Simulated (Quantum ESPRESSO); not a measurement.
# TePb (Fm-3m): phonons by level of theory, part 5 of 6

Wanted: the same phonon run on TePb (Fm-3m) at several levels.

Quantum ESPRESSO 7.5; DFT LDA, scalar-relativistic, plane waves, PseudoDojo norm-conserving pseudopotentials.

So far, highest optical zone-centre mode (no LO-TO term) (cm⁻¹): step 6 (modes with the sum rule) 44.8; step 11 (PBE PseudoDojo norm-conserving, cell volume +9.2 %) 24.2; step 17 (PBE D3(BJ) GBRV ultrasoft, cell volume +3.8 %, cutoff 40 Ry) 44.1.

### 21. Zone-centre response, Wu-Cohen GGA, GBRV ultrasoft

Level of this step: DFT Wu-Cohen GGA, scalar-relativistic, plane waves, GBRV ultrasoft pseudopotentials (Quantum ESPRESSO).

It starts from a fresh copy of the ground state of step 20.

File ph.in:

```
phonons
&INPUTPH
  prefix = 'x'
  outdir = './tmp'
  fildyn = 'g.dyn'
  tr2_ph = 1.0d-18
  epsil  = .true.
/
0.000000000000 0.000000000000 0.000000000000
```

On the command line:

```console
$ OMP_NUM_THREADS=1 mpirun -n 4 ph.x -nk 4 -in ph.in > ph.out
```

What it wrote:

```text
[banners, grids, parts of the stress and lines that vanish by symmetry left out]
[banner, memory and clock lines left out]
Program PHONON v.7.5

[...]
Exchange-correlation= WC
                           (   1   4  11   4   0   0   0)
[...]
kinetic-energy cut-off    =      40.0000  Ry
     charge density cut-off    =     240.0000  Ry
     convergence threshold     =      1.0E-18
[...]
Exchange-correlation= WC
                           (   1   4  11   4   0   0   0)
[...]
q = (   0.0000000   0.0000000   0.0000000 )
     49 Sym.Ops. (with q -> -q+G )
     G cutoff =  900.5142  (  28475 G-vectors)     FFT grid: ( 45, 45, 45)
     G cutoff =  600.3428  (  15473 G-vectors)  smooth grid: ( 36, 36, 36)
     number of k points=    29
[...]
Mode symmetry, O_h (m-3m)  point group:
[...]
Dielectric constant
[...]
End of electric fields calculation
          Dielectric constant in cartesian axis
[...]
Ey  (        0.00000       -5.87042        0.00000 )
      Ez  (        0.00000       -0.00000       -5.87042 )
           atom    2  Pb    Mean Z*:        5.82008
      Ex  (        5.82008        0.00000        0.00000 )
      Ey  (        0.00000        5.82008       -0.00000 )
      Ez  (        0.00000       -0.00000        5.82008 )
          Effective charges Sum: Mean:       -0.05034
[...]
Effective charges (d Force / dE) in cartesian axis with asr applied:
           atom    1  Te    Mean Z*:       -5.84525
[...]
atom    2  Pb    Mean Z*:        5.84525
[...]
q = (    0.000000000   0.000000000   0.000000000 )
[...]
freq (    1) =       0.029387 [THz] =       0.980252 [cm-1]
     freq (    2) =       0.029387 [THz] =       0.980252 [cm-1]
     freq (    3) =       0.029387 [THz] =       0.980252 [cm-1]
     freq (    4) =       1.276746 [THz] =      42.587676 [cm-1]
     freq (    5) =       1.276746 [THz] =      42.587676 [cm-1]
     freq (    6) =       1.276746 [THz] =      42.587676 [cm-1]
[...]
Mode symmetry, O_h (m-3m)  point group:
     freq (   1-   3) =          1.0  [cm-1]   --> T_1u G_15  G_4- I
     freq (   4-   6) =         42.6  [cm-1]   --> T_1u G_15  G_4- I
```

Elapsed: 2.3 min, on 4 MPI ranks of Arm Neoverse V1, shared host.

Read from the output:

```yaml
miss_of_the_charge_sum_rule: 0.05034 e
largest_acoustic_frequency_at_the_zone_centre_before_the_sum_rule: 0.98 cm⁻¹
highest_optical_zone_centre_mode_no_lo_to_term: 42.59 cm⁻¹
lowest_optical_zone_centre_mode: 42.59 cm⁻¹
mean_high_frequency_dielectric_constant: 33.11
largest_born_charge_in_size_third_of_the_trace: 5.870 e
```

Born charge (rows field, columns displacement), before the sum rule (e), principal values of the symmetric part by kind of site:

| atom | atoms with these values | low | middle | high | mean |
| --- | --- | --- | --- | --- | --- |
| Te1 | 1 | -5.87 | -5.87 | -5.87 | -5.87 |
| Pb2 | 1 | 5.82 | 5.82 | 5.82 | 5.82 |

In full for Pb2:

```
5.82 0.00 0.00
0.00 5.82 0.00
0.00 0.00 5.82
```

The acoustic modes at Γ come out as far as 1.0 cm⁻¹ from zero, where they should vanish, a small numerical error; the Born charges miss their sum rule by 0.050 e, too much: mesh or cutoff is short for the field response.

### 22. Modes with the sum rule, Wu-Cohen GGA, GBRV ultrasoft

File dynmat.in:

```
&INPUT
  fildyn = 'g.dyn'
  asr    = 'simple'
  fileig = 'dynmat.eig'
  lperm  = .true.
/
```

On the command line:

```console
$ dynmat.x -in dynmat.in > dynmat.out
```

What it wrote:

```text
[banners, grids, parts of the stress and lines that vanish by symmetry left out]
[banner, memory and clock lines left out]
Program DYNMAT v.7.5

     Reading Dynamical Matrix from file g.dyn
     ...Force constants read
     ...epsilon and Z* read
     A direction for q was not specified:TO-LO splitting will be absent

     Polarizability (A^3 units)
     multiply by 0.085446 for Clausius-Mossotti correction
       170.659450    0.000000   -0.000000
         0.000000  170.659450    0.000000
[...]
IR activities are in (D/A)^2/amu units

# mode   [cm-1]    [THz]      IR
    1     -0.00   -0.0000    0.0000
    2     -0.00   -0.0000    0.0000
    3     -0.00   -0.0000    0.0000
    4     42.58    1.2766    9.9820
    5     42.58    1.2766    9.9820
    6     42.58    1.2766    9.9820

Electronic dielectric permittivity tensor (relative, adimensional)
[...]
... with zone-center polar mode contributions
[...]
0.000000  208.905330    0.000000
         0.000000    0.000000  208.905330
```

The job ended after 0.45 s (1 thread).

This step gave:

| Property | Result |
| --- | --- |
| highest optical zone-centre mode (no LO-TO term) | 42.58 cm⁻¹ |
| lowest optical zone-centre mode | 42.58 cm⁻¹ |
| mean static dielectric constant | 208.9 |

Unit eigenvectors of the mass-weighted matrix after the sum rule; no LO-TO term. The modes at Γ (shares of kinetic energy by element, %):

| mode | frequency (cm⁻¹) | symmetry | Te % | Pb % |
| --- | --- | --- | --- | --- |
| 1 | 0.0 | acoustic | 38 | 62 |
| 2 | 0.0 | acoustic | 38 | 62 |
| 3 | 0.0 | acoustic | 38 | 62 |
| 4 | 42.6 | T1u | 62 | 38 |
| 5 | 42.6 | T1u | 62 | 38 |
| 6 | 42.6 | T1u | 62 | 38 |

With Wu-Cohen GGA and GBRV ultrasoft the highest optical mode lies at 43 cm⁻¹, -5.0 % from the first level, in a cell 2.9 % larger.

### 23. A frozen mode, Wu-Cohen GGA, GBRV ultrasoft

The atoms are moved along one mode, by 0.015 Å at most in any Cartesian component, and the restoring forces give its frequency without the response code: a check of the response kernel of this functional.

File frozen.in:

```
&CONTROL
  calculation = 'scf'
  prefix      = 'x'
  outdir      = './tmp'
  pseudo_dir  = './pseudo'
  tprnfor     = .true.
/
&SYSTEM
  ibrav       = 2
  celldm(1)   = 12.17081119
  nat         = 2
  ntyp        = 2
  ecutwfc     = 40.0
  ecutrho     = 240.0
  input_dft   = 'wc'
  occupations = 'fixed'
  nbnd        = 12
/
&ELECTRONS
  conv_thr         = 1.0d-11
  mixing_beta      = 0.7
  electron_maxstep = 100
/
ATOMIC_SPECIES
 Te    127.6000  Te.upf
 Pb    207.2000  Pb.upf
ATOMIC_POSITIONS crystal
 Te     0.496766134   0.503233866   0.501424146
 Pb     0.001991435  -0.001991435  -0.000876830
K_POINTS automatic
 8 8 8 0 0 0
```

On the command line:

```console
$ OMP_NUM_THREADS=1 mpirun -n 4 pw.x -nk 4 -in frozen.in > frozen.out
```

What it wrote:

```text
[banners, grids, parts of the stress and lines that vanish by symmetry left out]
[banner, memory and clock lines left out]
Program PWSCF v.7.5

[...]
Exchange-correlation= WC
                           (   1   4  11   4   0   0   0)
[...]
kinetic-energy cutoff     =      40.0000  Ry
     charge density cutoff     =     240.0000  Ry
     scf convergence threshold =      1.0E-11
[...]
Exchange-correlation= WC
                           (   1   4  11   4   0   0   0)
[...]
2 Sym. Ops. (no inversion) found
[...]
number of k points=   150
[...]
c_bands:  1 eigenvalues not converged
     c_bands:  2 eigenvalues not converged
     c_bands:  1 eigenvalues not converged
[...]
End of self-consistent calculation
[...]
highest occupied, lowest unoccupied level (ev):     7.4640    8.0791
!    total energy              =    -190.48254338 Ry
[...]
convergence has been achieved in  10 iterations
[...]
atom    1 type  1   force =    -0.00019621   -0.00050736   -0.00000000
     atom    2 type  2   force =     0.00019621    0.00050736    0.00000000
     Total force =     0.000769     Total SCF correction =     0.000008

     XML data file, charge density, pseudopotentials, collected wavefunctions
```

It took 25 s on 4 MPI ranks; 1.7 min of CPU time.

Numbers from this step:

- gap on the k-mesh: 0.6151 eV
- frequency from the forces: 43 cm⁻¹
- frequency from linear response: 42.6 cm⁻¹

The forces give 43.0 cm⁻¹ against 42.6 cm⁻¹ from linear response after the sum rule.

### 24. Relaxation, vdW-DF-cx, GBRV ultrasoft

The potential files stay those of the level before; they were made for another functional, which input_dft overrides.

This step: DFT vdW-DF-cx, scalar-relativistic, plane waves, GBRV ultrasoft pseudopotentials (Quantum ESPRESSO 7.5).

File relax.in:

```
&CONTROL
  calculation   = 'vc-relax'
  prefix        = 'x'
  outdir        = './tmp'
  pseudo_dir    = './pseudo'
  tprnfor       = .true.
  tstress       = .true.
  forc_conv_thr = 2.0d-05
  etot_conv_thr = 1.0d-07
  nstep         = 40
/
&SYSTEM
  ibrav       = 2
  celldm(1)   = 12.05717781
  nat         = 2
  ntyp        = 2
  ecutwfc     = 48
  ecutrho     = 288.0
  input_dft   = 'vdw-df-cx'
  occupations = 'fixed'
  nbnd        = 12
/
&ELECTRONS
  conv_thr         = 1.0d-11
  mixing_beta      = 0.7
  electron_maxstep = 100
/
&IONS
/
&CELL
  press_conv_thr = 0.2
/
ATOMIC_SPECIES
 Te    127.6000  Te.upf
 Pb    207.2000  Pb.upf
ATOMIC_POSITIONS crystal
 Te     0.500000000   0.500000000   0.500000000
 Pb     0.000000000   0.000000000   0.000000000
K_POINTS automatic
 8 8 8 0 0 0
```

On the command line:

```console
$ OMP_NUM_THREADS=1 mpirun -n 4 pw.x -nk 4 -in relax.in > relax.out
```

What it wrote:

```text
[banners, grids, parts of the stress and lines that vanish by symmetry left out]
[banner, memory and clock lines left out]
Program PWSCF v.7.5

[...]
Exchange-correlation= VDW-DF-CX
                           (   1   4  27   0   1   0   0)
[...]
kinetic-energy cutoff     =      48.0000  Ry
     charge density cutoff     =     288.0000  Ry
     scf convergence threshold =      1.0E-11
[...]
energy convergence thresh.=      1.0E-07
     force convergence thresh. =      2.0E-05
     press convergence thresh. =      2.0E-01
     Exchange-correlation= VDW-DF-CX
                           (   1   4  27   0   1   0   0)
[...]
48 Sym. Ops., with inversion, found
[...]
number of k points=    29
[...]
c_bands:  3 eigenvalues not converged
     c_bands:  1 eigenvalues not converged
     c_bands:  1 eigenvalues not converged
[...]
kinetic-energy cutoff     =      48.0000  Ry
     charge density cutoff     =     288.0000  Ry
     scf convergence threshold =      1.0E-13
[...]
press convergence thresh. =      2.0E-01
     Exchange-correlation= VDW-DF-CX
                           (   1   4  27   0   1   0   0)
[...]
48 Sym. Ops., with inversion, found
[...]
number of k points=    29
[...]
End of self-consistent calculation
[...]
highest occupied, lowest unoccupied level (ev):     7.3823    8.0800
!    total energy              =    -190.27086350 Ry
[...]
convergence has been achieved in  20 iterations
[...]
atom    1 type  1   force =     0.00000000    0.00000000    0.00000000
     atom    2 type  2   force =     0.00000000    0.00000000    0.00000000
     Total force =     0.000000     Total SCF correction =     0.000000
[...]
total   stress  (Ry/bohr**3)                   (kbar)     P=        0.02
[...]
XML data file, charge density, pseudopotentials, collected wavefunctions
```

The job ended after 89 s (4 MPI ranks).

Step by step:

| step | energy less that of the first step (eV) | largest force (eV/Å) | pressure (GPa) | volume (Å³) |
| --- | --- | --- | --- | --- |
| 1 | 0.0000 | 0.0000 | 1.69 | 64.94 |
| 2 | -0.0052 | 0.0000 | 1.25 | 65.50 |
| 3 | -0.0091 | 0.0000 | 0.79 | 66.12 |
| 4 | -0.0118 | 0.0000 | 0.13 | 67.06 |
| 5 | -0.0119 | 0.0000 | 0.00 | 67.25 |
| 6 | -0.0119 | 0.0000 | 0.00 | 67.26 |
| 7 | -0.0124 | 0.0000 | 0.00 | 67.26 |

| conventional cell, symmetrised | before | after | change |
| --- | --- | --- | --- |
| a (Å) | 6.380 | 6.456 | +1.2 % |
| b (Å) | 6.380 | 6.456 | +1.2 % |
| c (Å) | 6.380 | 6.456 | +1.2 % |
| volume (Å³/atom) | 32.47 | 33.63 | +3.6 % |

The relaxed structure:

```
Te Pb
1.0
    -3.22776    0.00000    3.22776
     0.00000    3.22776    3.22776
    -3.22776    3.22776    0.00000
Te Pb
1 1
Direct
  0.50000 0.50000 0.50000
  0.00000 0.00000 0.00000
```

This step gave:

- volume per atom: 33.63 Å³
- pressure: 0.002 GPa
- gap on the k-mesh: 0.6977 eV

The volume changes by +3.6 % from the cell with which this run began.

### 25. Ground state, vdW-DF-cx, GBRV ultrasoft

File scf.in:

```
&CONTROL
  calculation = 'scf'
  prefix      = 'x'
  outdir      = './tmp'
  pseudo_dir  = './pseudo'
  tprnfor     = .true.
  tstress     = .true.
/
&SYSTEM
  ibrav       = 2
  celldm(1)   = 12.19917056
  nat         = 2
  ntyp        = 2
  ecutwfc     = 40.0
  ecutrho     = 240.0
  input_dft   = 'vdw-df-cx'
  occupations = 'fixed'
  nbnd        = 12
/
&ELECTRONS
  conv_thr         = 1.0d-12
  mixing_beta      = 0.7
  electron_maxstep = 100
/
ATOMIC_SPECIES
 Te    127.6000  Te.upf
 Pb    207.2000  Pb.upf
ATOMIC_POSITIONS crystal
 Te     0.500000000   0.500000000   0.500000000
 Pb     0.000000000   0.000000000   0.000000000
K_POINTS automatic
 8 8 8 0 0 0
```

On the command line:

```console
$ OMP_NUM_THREADS=1 mpirun -n 4 pw.x -nk 4 -in scf.in > scf.out
```

What it wrote:

```text
[banners, grids, parts of the stress and lines that vanish by symmetry left out]
[banner, memory and clock lines left out]
Program PWSCF v.7.5

[...]
Exchange-correlation= VDW-DF-CX
                           (   1   4  27   0   1   0   0)
[...]
kinetic-energy cutoff     =      40.0000  Ry
     charge density cutoff     =     240.0000  Ry
     scf convergence threshold =      1.0E-12
[...]
Exchange-correlation= VDW-DF-CX
                           (   1   4  27   0   1   0   0)
[...]
48 Sym. Ops., with inversion, found
[...]
number of k points=    29
[...]
End of self-consistent calculation
[...]
highest occupied, lowest unoccupied level (ev):     7.3826    8.0803
!    total energy              =    -190.27063347 Ry
[...]
convergence has been achieved in  12 iterations
[...]
atom    1 type  1   force =     0.00000000    0.00000000    0.00000000
     atom    2 type  2   force =     0.00000000    0.00000000    0.00000000
     Total force =     0.000000     Total SCF correction =     0.000000
[...]
total   stress  (Ry/bohr**3)                   (kbar)     P=        0.33
[...]
XML data file, charge density, pseudopotentials, collected wavefunctions
```

It took 25 s on 4 MPI ranks; 100 s of CPU time.

Read from the output:

```
pressure : 0.033 GPa
```

### 26. Linear response at Γ, vdW-DF-cx, GBRV ultrasoft

It starts from a fresh copy of the ground state of step 25.

ph.in is that of step 21.

On the command line:

```console
$ OMP_NUM_THREADS=1 mpirun -n 4 ph.x -nk 4 -in ph.in > ph.out
```

What it wrote:

```text
[banners, grids, parts of the stress and lines that vanish by symmetry left out]
[banner, memory and clock lines left out]
Program PHONON v.7.5

[...]
Exchange-correlation= VDW-DF-CX
                           (   1   4  27   0   1   0   0)
[...]
kinetic-energy cut-off    =      40.0000  Ry
     charge density cut-off    =     240.0000  Ry
     convergence threshold     =      1.0E-18
[...]
Exchange-correlation= VDW-DF-CX
                           (   1   4  27   0   1   0   0)
[...]
q = (   0.0000000   0.0000000   0.0000000 )
     49 Sym.Ops. (with q -> -q+G )
     G cutoff =  904.7157  (  28571 G-vectors)     FFT grid: ( 45, 45, 45)
     G cutoff =  603.1438  (  15593 G-vectors)  smooth grid: ( 36, 36, 36)
     number of k points=    29
[...]
Mode symmetry, O_h (m-3m)  point group:
[...]
Dielectric constant
[...]
End of electric fields calculation
          Dielectric constant in cartesian axis
[...]
Ey  (       -0.00000       -5.87537        0.00000 )
      Ez  (       -0.00000        0.00000       -5.87537 )
           atom    2  Pb    Mean Z*:        5.83126
      Ex  (        5.83126       -0.00000        0.00000 )
      Ey  (       -0.00000        5.83126       -0.00000 )
      Ez  (        0.00000       -0.00000        5.83126 )
          Effective charges Sum: Mean:       -0.04411
[...]
Effective charges (d Force / dE) in cartesian axis with asr applied:
           atom    1  Te    Mean Z*:       -5.85331
[...]
atom    2  Pb    Mean Z*:        5.85331
[...]
q = (    0.000000000   0.000000000   0.000000000 )
[...]
freq (    1) =       0.428059 [THz] =      14.278527 [cm-1]
     freq (    2) =       0.428059 [THz] =      14.278527 [cm-1]
     freq (    3) =       0.428059 [THz] =      14.278527 [cm-1]
     freq (    4) =       1.338976 [THz] =      44.663434 [cm-1]
     freq (    5) =       1.338976 [THz] =      44.663434 [cm-1]
     freq (    6) =       1.338976 [THz] =      44.663434 [cm-1]
[...]
Mode symmetry, O_h (m-3m)  point group:
     freq (   1-   3) =         14.3  [cm-1]   --> T_1u G_15  G_4- I
     freq (   4-   6) =         44.7  [cm-1]   --> T_1u G_15  G_4- I
```

Wall time 3.2 min (4 MPI ranks).

Read from the output:

```yaml
miss_of_the_charge_sum_rule: 0.04411 e
largest_acoustic_frequency_at_the_zone_centre_before_the_sum_rule: 14.28 cm⁻¹
highest_optical_zone_centre_mode_no_lo_to_term: 44.66 cm⁻¹
lowest_optical_zone_centre_mode: 44.66 cm⁻¹
mean_high_frequency_dielectric_constant: 31.10
largest_born_charge_in_size_third_of_the_trace: 5.875 e
```

Born charge (rows field, columns displacement), before the sum rule (e), principal values of the symmetric part by kind of site:

| atom | atoms with these values | low | middle | high | mean |
| --- | --- | --- | --- | --- | --- |
| Te1 | 1 | -5.88 | -5.88 | -5.88 | -5.88 |
| Pb2 | 1 | 5.83 | 5.83 | 5.83 | 5.83 |

In full for Te1:

```
-5.88  0.00  0.00
 0.00 -5.88  0.00
 0.00  0.00 -5.88
```

The acoustic modes at Γ come out as far as 14.3 cm⁻¹ from zero, where they should vanish, a sizeable error of basis and grid or of the response kernel of this functional; the Born charges miss their sum rule by 0.044 e, which is fair.

### 27. Modes with the sum rule, vdW-DF-cx, GBRV ultrasoft

dynmat.in is that of step 22.

On the command line:

```console
$ dynmat.x -in dynmat.in > dynmat.out
```

What it wrote:

```text
[banners, grids, parts of the stress and lines that vanish by symmetry left out]
[banner, memory and clock lines left out]
Program DYNMAT v.7.5

     Reading Dynamical Matrix from file g.dyn
     ...Force constants read
     ...epsilon and Z* read
     A direction for q was not specified:TO-LO splitting will be absent

     Polarizability (A^3 units)
     multiply by 0.090640 for Clausius-Mossotti correction
       161.088272    0.000000    0.000000
         0.000000  161.088272   -0.000000
[...]
IR activities are in (D/A)^2/amu units

# mode   [cm-1]    [THz]      IR
    1     -0.00   -0.0000    0.0000
    2      0.00    0.0000    0.0000
    3      0.00    0.0000    0.0000
    4     42.92    1.2866   10.0096
    5     42.92    1.2866   10.0096
    6     42.92    1.2866   10.0096

Electronic dielectric permittivity tensor (relative, adimensional)
[...]
... with zone-center polar mode contributions
[...]
0.000000  203.429191   -0.000000
        -0.000000   -0.000000  203.429191
```

It took 0.45 s on 1 thread.

This step gave:

- highest optical zone-centre mode (no LO-TO term): 42.92 cm⁻¹
- lowest optical zone-centre mode: 42.92 cm⁻¹
- mean static dielectric constant: 203.4

Unit eigenvectors of the mass-weighted matrix after the sum rule; no LO-TO term. The modes at Γ (shares of kinetic energy by element, %):

| mode | frequency (cm⁻¹) | symmetry | Te % | Pb % |
| --- | --- | --- | --- | --- |
| 1 | 0.0 | acoustic | 38 | 62 |
| 2 | 0.0 | acoustic | 38 | 62 |
| 3 | 0.0 | acoustic | 38 | 62 |
| 4 | 42.9 | T1u | 62 | 38 |
| 5 | 42.9 | T1u | 62 | 38 |
| 6 | 42.9 | T1u | 62 | 38 |

With vdW-DF-cx and GBRV ultrasoft the highest optical mode lies at 43 cm⁻¹, -4.3 % from the first level, in a cell 3.6 % larger.

### 28. Check by a frozen phonon, vdW-DF-cx, GBRV ultrasoft

The atoms are moved along one mode, by 0.015 Å at most in any Cartesian component, and the restoring forces give its frequency without the response code: a check of the response kernel of this functional.

frozen.in: that of step 23 with these lines changed.

```diff
@@ -9,3 +9,3 @@
   ibrav       = 2
-  celldm(1)   = 12.17081119
+  celldm(1)   = 12.19917056
   nat         = 2
@@ -14,3 +14,3 @@
   ecutrho     = 240.0
-  input_dft   = 'wc'
+  input_dft   = 'vdw-df-cx'
   occupations = 'fixed'
@@ -27,4 +27,4 @@
 ATOMIC_POSITIONS crystal
- Te     0.496766134   0.503233866   0.501424146
- Pb     0.001991435  -0.001991435  -0.000876830
+ Te     0.502323592   0.502323592   0.497676408
+ Pb    -0.001431027  -0.001431027   0.001431027
 K_POINTS automatic
```

On the command line:

```console
$ OMP_NUM_THREADS=1 mpirun -n 4 pw.x -nk 4 -in frozen.in > frozen.out
```

What it wrote:

```text
[banners, grids, parts of the stress and lines that vanish by symmetry left out]
[banner, memory and clock lines left out]
Program PWSCF v.7.5

[...]
Exchange-correlation= VDW-DF-CX
                           (   1   4  27   0   1   0   0)
[...]
kinetic-energy cutoff     =      40.0000  Ry
     charge density cutoff     =     240.0000  Ry
     scf convergence threshold =      1.0E-11
[...]
Exchange-correlation= VDW-DF-CX
                           (   1   4  27   0   1   0   0)
[...]
8 Sym. Ops. (no inversion) found
[...]
number of k points=    59
[...]
End of self-consistent calculation
[...]
highest occupied, lowest unoccupied level (ev):     7.3811    8.0823
!    total energy              =    -190.27062168 Ry
[...]
convergence has been achieved in  12 iterations
[...]
atom    1 type  1   force =     0.00000000    0.00000000   -0.00052182
     atom    2 type  2   force =     0.00000000    0.00000000    0.00052182
     Total force =     0.000738     Total SCF correction =     0.000005

     XML data file, charge density, pseudopotentials, collected wavefunctions
```

Wall time 29 s (4 MPI ranks); 1.9 min of CPU time.

Read from the output:

| Item | Value |
| --- | --- |
| gap on the k-mesh | 0.7012 eV |
| frequency from the forces | 43.7 cm⁻¹ |
| frequency from linear response | 42.9 cm⁻¹ |

The forces give 43.7 cm⁻¹ against 42.9 cm⁻¹ from linear response after the sum rule and 44.7 cm⁻¹ before it.

[end of part 5 of 6]

[Host names and launcher messages were left out of these logs when they were recorded.]

[Logs are printed without paths, hosts, clocks, repeated set-up lines and the standing remarks that a program may print on its own settings, such as how far it seeks lower states.]

[Hosts, paths, dates, database ids (printed as entryN), source tags and the programs' standing remarks are cut or masked in the printed files.]
